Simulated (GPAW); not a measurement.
# NiI2: which magnetic order is lowest

Aim: find out whether NiI2 carries moments, and which collinear order costs least.

Program: GPAW 26.7.0. Level of theory: PBE with U = 6 eV on Ni d; plane waves with GPAW's PAW setups, scalar-relativistic. Results are calculated unless marked as measured.

The database entry behind the starting cell differs from later determinations by our own check (an axis about 0.9 % short against later determinations), so it need not match the best structure at ambient conditions.

**1. Starting point**

The structure is trigonal, space group R-3m (No. 166). The conventional cell has a = 3.892 Å, b = 3.892 Å, c = 19.634 Å, α = 90.00°, β = 90.00°, γ = 120.00°. Nearest to Ni lie 6 I at 2.78 Å. Nearest to I lie 3 Ni at 2.78 Å. Farther neighbours and most contacts between anions are not listed.

Coordinates:

```cif
data_structure
_symmetry_space_group_name_H-M 'P 1'
_symmetry_Int_Tables_number 1
_cell_length_a 6.9197
_cell_length_b 6.9197
_cell_length_c 6.9197
_cell_angle_alpha 32.667
_cell_angle_beta 32.667
_cell_angle_gamma 32.667
_cell_volume 85.85
loop_
_atom_site_label
_atom_site_type_symbol
_atom_site_fract_x
_atom_site_fract_y
_atom_site_fract_z
_atom_site_occupancy
Ni1 Ni 0.00000 0.00000 0.00000 1
I2 I 0.25000 0.25000 0.25000 1
I3 I 0.75000 0.75000 0.75000 1
```

**2. Order 1, typed as ferro +**

The parallel start comes first: it fits the smallest cell, keeps the most symmetry and shows whether parallel moments form. A Hubbard term is added for the open shell, at a value in common use.

Input file order1.py:

```python
import json
import numpy as np
from ase import Atoms
from ase.parallel import paropen, parprint
from gpaw import GPAW

atoms = Atoms(['Ni', 'I', 'I'],
    cell=[[1.946, 1.12352362, 6.54466667],
         [-1.946, 1.12352362, 6.54466667],
         [0.0, -2.24704725, 6.54466667]],
    scaled_positions=[[0.0, 0.0, 0.0],
         [0.25, 0.25, 0.25],
         [0.75, 0.75, 0.75]],
    pbc=True,
    magmoms=[2.0, 0.0, 0.0])
atoms.calc = GPAW(mode={'name': 'pw', 'ecut': 550},
    xc='PBE',
    kpts={'size': (8, 8, 8), 'gamma': True},
    occupations={'name': 'fermi-dirac', 'width': 0.05},
    convergence={'density': 1e-05, 'energy': 1e-05},
    maxiter=200,
    setups={'Ni': ':d,6.0'},
    symmetry={'tolerance': 1e-4},
    txt='order1.txt')
e = atoms.get_potential_energy(force_consistent=True)
res = {'free_energy': e, 'energy_sigma0': atoms.get_potential_energy(), 'fermi_energy': atoms.calc.get_fermi_level()}
res['moments'] = atoms.get_magnetic_moments().tolist()
res['total'] = atoms.get_magnetic_moment()
parprint('site moments (muB):', np.round(res['moments'], 3))
parprint(f"total moment: {res['total']:.3f} muB")
parprint(f'free energy: {e:.6f} eV')
atoms.calc.write('order1.gpw')
with paropen('results.json', 'w') as f:
    json.dump(res, f)
```

The run is started by

```bash
OMP_NUM_THREADS=1 mpirun -n 4 gpaw python order1.py > order1.log
```

Output:

```text
UserWarning: The angles between your unit-cell vectors are 32.7, 32.7 and 32.7 degrees.  Results may be wrong!  Please Niggli-reduce your unit-cell so that the angles are closer to 90 degrees:

  from ase.build import niggli_reduce
  niggli_reduce(atoms)

UserWarning: The angles between your unit-cell vectors are 32.7, 32.7 and 32.7 degrees.  Results may be wrong!  Please Niggli-reduce your unit-cell so that the angles are closer to 90 degrees:

  from ase.build import niggli_reduce
  niggli_reduce(atoms)

UserWarning: The angles between your unit-cell vectors are 32.7, 32.7 and 32.7 degrees.  Results may be wrong!  Please Niggli-reduce your unit-cell so that the angles are closer to 90 degrees:

  from ase.build import niggli_reduce
  niggli_reduce(atoms)

UserWarning: The angles between your unit-cell vectors are 32.7, 32.7 and 32.7 degrees.  Results may be wrong!  Please Niggli-reduce your unit-cell so that the angles are closer to 90 degrees:

  from ase.build import niggli_reduce
  niggli_reduce(atoms)

site moments (muB): [1.66  0.097 0.097]
total moment: 2.000 muB
free energy: -9.023612 eV

--- order1.txt ---
Input parameters:
  mode=PW(ecut=550),
  convergence={'density': 1e-05, 'energy': 1e-05},
  kpts=MonkhorstPack(size=(8, 8, 8), gamma=True),
  maxiter=200,
  occupations=Occupations(name='fermi-dirac', width=0.05),
  setups={'Ni': ':d,6.0'},
  symmetry=Symmetry(tolerance=0.0001),
  xc=XC(name='PBE')

Diagonalizing LCAO Hamiltonian
Converting LCAO to pw mode

       I

       I

       Ni

Atoms  # Å, Bohr magnetons
|   | symbol |        x |         y |         z |    initial magnetic moments |
|---|--------|----------|-----------|-----------|-----------------------------|
| 0 |     Ni | 0.000000 |  0.000000 |  0.000000 | ( 0.0000,  0.0000,  2.0000) |
| 1 |      I | 0.000000 | -0.000000 |  4.908500 | ( 0.0000,  0.0000,  0.0000) |
| 2 |      I | 0.000000 | -0.000000 | 14.725500 | ( 0.0000,  0.0000,  0.0000) |

Unit cell  # Å
| periodic |         x |         y |        z |  lengths |    angles |
|----------|-----------|-----------|----------|----------|-----------|
|      yes |  1.946000 |  1.123524 | 6.544667 | 6.919674 | 32.666915 |
|      yes | -1.946000 |  1.123524 | 6.544667 | 6.919674 | 32.666915 |
|      yes |  0.000000 | -2.247047 | 6.544667 | 6.919674 | 32.666915 |

Number of symmetries: 12

BZ-sampling:
  Number of BZ points: 512
  Number of IBZ points: 65

  Monkhorst-Pack size: [8, 8, 8]
  Monkhorst-Pack shift: [0.0625, 0.0625, 0.0625]

K-points  # in reciprocal-cell coordinates
|     |                                coordinates |     weight |
|-----|--------------------------------------------|------------|
|   0 | (  0.00000000,   0.00000000,   0.00000000) | 0.00195312 |
|   1 | (  0.12500000,   0.00000000,  -0.12500000) | 0.01171875 |
|   2 | (  0.12500000,   0.00000000,   0.00000000) | 0.01171875 |
|   3 | (  0.12500000,   0.12500000,  -0.12500000) | 0.01171875 |
|   4 | (  0.12500000,   0.12500000,   0.00000000) | 0.01171875 |
|   5 | (  0.12500000,   0.12500000,   0.12500000) | 0.00390625 |
|   6 | (  0.25000000,  -0.12500000,  -0.12500000) | 0.01171875 |
|   7 | (  0.25000000,   0.00000000,  -0.25000000) | 0.01171875 |
|   8 | (  0.25000000,   0.00000000,  -0.12500000) | 0.02343750 |
|   9 | (  0.25000000,   0.00000000,   0.00000000) | 0.01171875 |
| ... |                                            |            |
|  64 | (  0.50000000,   0.50000000,   0.50000000) | 0.00195312 |

Plane wave coefficients: 2546
Cutoff: 550.0 eV

Spin-components: 2 (collinear spins)
Bands:           20
Projectors:      16
Spin-degeneracy: 1
Datatype:        complex128

Parallelization:
  kpt:    4
  domain: 1
  band:   1

Density:
  Valence electrons: 30.0
  Components: 2
  Grid points: [40 40 40]
  Charge: 0.0  # |e|

Potential:
  Grid points: [40 40 40]

species:
  Ni:
    name:    Nickel
    Z:       28.0
    valence: 16
    core:    12
    charge:  0.0  # [|e|]
    Hubbard: {U: 6.0,  # eV
              l: 2,
              scale: True}
    compensation charges:
      type: gauss
      rc: 0.36  # [Å]
      lmax: 2
    cutoffs:
      filter: 2.14  # [Å]
      core: 1.98  # [Å]
    projectors
    | kind |    occ | energy [eV] | rcut [Å] |
    |------|--------|-------------|----------|
    |   4s |  2.000 |      -5.642 |    1.164 |
    |   3p |  6.000 |     -71.394 |    1.207 |
    |   4p |  0.000 |      -1.226 |    1.207 |
    |   3d |  8.000 |      -8.875 |    1.138 |
    |    s |        |      21.570 |    1.164 |
    |    d |        |      18.337 |    1.138 |

    Using partial waves for Ni as LCAO basis

  I:
    name:    Iodine
    Z:       53.0
    valence: 7
    core:    46
    charge:  0.0  # [|e|]
    compensation charges:
      type: gauss
      rc: 0.37  # [Å]
      lmax: 2
    cutoffs:
      filter: 2.06  # [Å]
      core: 2.90  # [Å]
    projectors
    | kind |    occ | energy [eV] | rcut [Å] |
    |------|--------|-------------|----------|
    |   5s |  2.000 |     -17.382 |    1.164 |
    |   5p |  5.000 |      -7.088 |    1.164 |
    |    s |        |       9.829 |    1.164 |
    |    p |        |      20.123 |    1.164 |
    |    d |        |       0.000 |    1.164 |

    Using partial waves for I as LCAO basis

Reference energy: -428449.589780  # eV

eigensolver:
  PPCG
  Converge bands: occupied
  niter=2

density mixing:
  MSR1-Mixer
  Pratt-step length: 0.05
  Maximum mixing coefficient: 0.75
  Old densities: 10
  SVD Regularization: 0.005
  Good broyden scale: 1.0
  Trust region scale: 1.0
  Backstep threshold: 4.0
  History deletion threshold: 6.0
  Fourier metric: weight=20.0, sigma=0.015

occupation numbers:
  Fermi-Dirac:
    width: 0.0500  # eV

poisson solver:
  ecut: 4400.0  # eV

xc functional:
  name: PBE with 2 nearest neighbor stencil

convergence criteria:
- Maximum integral of absolute [dens]ity change: 1e-05 electrons / valence electron
- Maximum [total energy] change in last 3 cyles: 1e-05 eV / valence electron
- Maximum integral of absolute [eigenst]ate change: 4e-08 eV^2 / valence electron
maximum number of iterations: 200

SCF iterations
|iter     |      energy | eigst |  dens |  magmom |
|---------|-------------|-------|-------|---------|
|iter:   1|       0s |   -8.950406 | +0.13 |       |  +2.0007|
|iter:   2|       4s |   -7.320503 | -1.47 | -0.79 |  +1.9402|
|iter:   3|       7s |   -7.268247 | -1.46 | -0.93 |  +1.8877|
|iter:   4|      11s |   -7.637683 | -1.92 | -1.34 |  +1.8967|
|iter:   5|      15s |   -8.724697 | -1.32 | -1.42 |  +1.9910|
|iter:   6|      19s |   -8.984033 | -2.06 | -1.97 |  +2.0020|
|iter:   7|      23s |   -9.018748 | -2.93 | -1.81 |  +1.9425|
|iter:   8|      26s |   -9.022138 | -3.37 | -2.04 |  +1.9359|
|iter:   9|      30s |   -9.023455 | -3.14 | -2.26 |  +1.9579|
|iter:  10|      34s |   -9.023493 | -3.92 | -2.59 |  +1.9881|
|iter:  11|      38s |   -9.023555c| -4.89 | -2.93 |  +2.0004|
|iter:  12|      41s |   -9.023587c| -5.00 | -3.09 |  +2.0016|
|iter:  13|      45s |   -9.023596c| -6.04 | -3.60 |  +2.0010|
|iter:  14|      49s |   -9.023607c| -6.42 | -3.97 |  +2.0002|
|iter:  15|      53s |   -9.023612c| -6.23 | -4.20 |  +1.9996|
|iter:  16|      57s |   -9.023612c| -7.53c| -4.51 |  +1.9998|
|iter:  17|      59s |   -9.023612c| -7.77c| -4.93 |  +2.0000|
|iter:  18|      61s |   -9.023612c| -8.11c| -5.81c|  +2.0000|

Converged in 18 steps
Energy contributions relative to reference atoms: (reference = -428449.589780)

Energy contributions:
  Kinetic:          36.192333
  Coulomb:         -30.343048
  Zero:              0.007226
  External:          0.000000
  Xc:              -14.880123
  Entropy:          -0.000000
  Spinorbit:         0.000000
  ----------------------------
  Free energy:      -9.023612
  Extrapolated:     -9.023612

dipole moment: (0.000000, 0.000000, -39.558388)  # |e|*Ang

Total magnetic moment: (0.000000, 0.000000, 1.999998)

Local magnetic moments
|        x |        y |        z |
|----------|----------|----------|
| 0.000000 | 0.000000 | 1.659813 |  # Ni   0
| 0.000000 | 0.000000 | 0.096594 |  # I    1
| 0.000000 | 0.000000 | 0.096594 |  # I    2

Fermi level: 5.474
Eigenvalues  # (at kpt = [0.000, 0.000, 0.000])
| band index |      eig [eV] | occ [0-1] |      eig [eV] | occ [0-1] |
|------------|---------------|-----------|---------------|-----------|
|          0 |       -60.571 |     1.000 |       -58.513 |     1.000 |
|        ... |               |           |               |           |
|          7 |        -1.345 |     1.000 |         0.040 |     1.000 |
|          8 |        -0.944 |     1.000 |         0.607 |     1.000 |
|          9 |        -0.943 |     1.000 |         3.399 |     1.000 |
|         10 |         0.071 |     1.000 |         3.401 |     1.000 |
|         11 |         4.198 |     1.000 |         4.312 |     1.000 |
|         12 |         4.359 |     1.000 |         4.482 |     1.000 |
|         13 |         4.359 |     1.000 |         4.482 |     1.000 |
|         14 |         4.395 |     1.000 |         6.887 |     0.000 |
|         15 |         4.395 |     1.000 |         6.890 |     0.000 |
|         16 |         8.257 |     0.000 |         8.462 |     0.000 |
|         17 |         9.348 |     0.000 |         9.420 |     0.000 |
|         18 |        11.110 |     0.000 |        11.244 |     0.000 |
|         19 |        11.110 |     0.000 |        11.246 |     0.000 |

Gap: 1.742 eV
Transition (v -> c):
  (s=0, k=42, n=15, [0.38, 0.38, 0.25]) -> (s=1, k=7, n=14, [0.25, 0.00, -0.25])
Direct/indirect transitions are different
Direct gap: 2.075 eV
Transition at: (s=0->1, k=11, n=15, [0.25, 0.12, -0.12])
```

Wall time 70 s (4 MPI ranks of Intel Xeon Platinum 8559C (Emerald Rapids), shared host); peak memory 1.4 GiB.

The program warns that the cell vectors are strongly skewed. A reduced cell would be the safer input.

Spin moment in the augmentation sphere by atom:

```tsv
atom	spin moment in the augmentation sphere (μB)
Ni1	1.66
I2	0.10
I3	0.10
```

This step gave:

```
magnetization : 2.000 μB
final state   : ferromagnetic
```

After 18 cycles the largest moment stands at 1.66 μB.

(Part 1 of 2 ends here.)

[Logs and program files are shortened in this print: banners, set-up blocks, solver, clock and traceback lines can be left out without a mark of their own.]

[Logs are printed without paths, hosts, clocks, repeated set-up lines and the standing remarks that a program may print on its own settings, such as how far it seeks lower states.]

[Hosts, paths, dates, database ids (printed as entryN), source tags and the programs' standing remarks are cut or masked in the printed files.]

[Where a cell is said to come from a database of computed structures, the database is the Materials Project.]
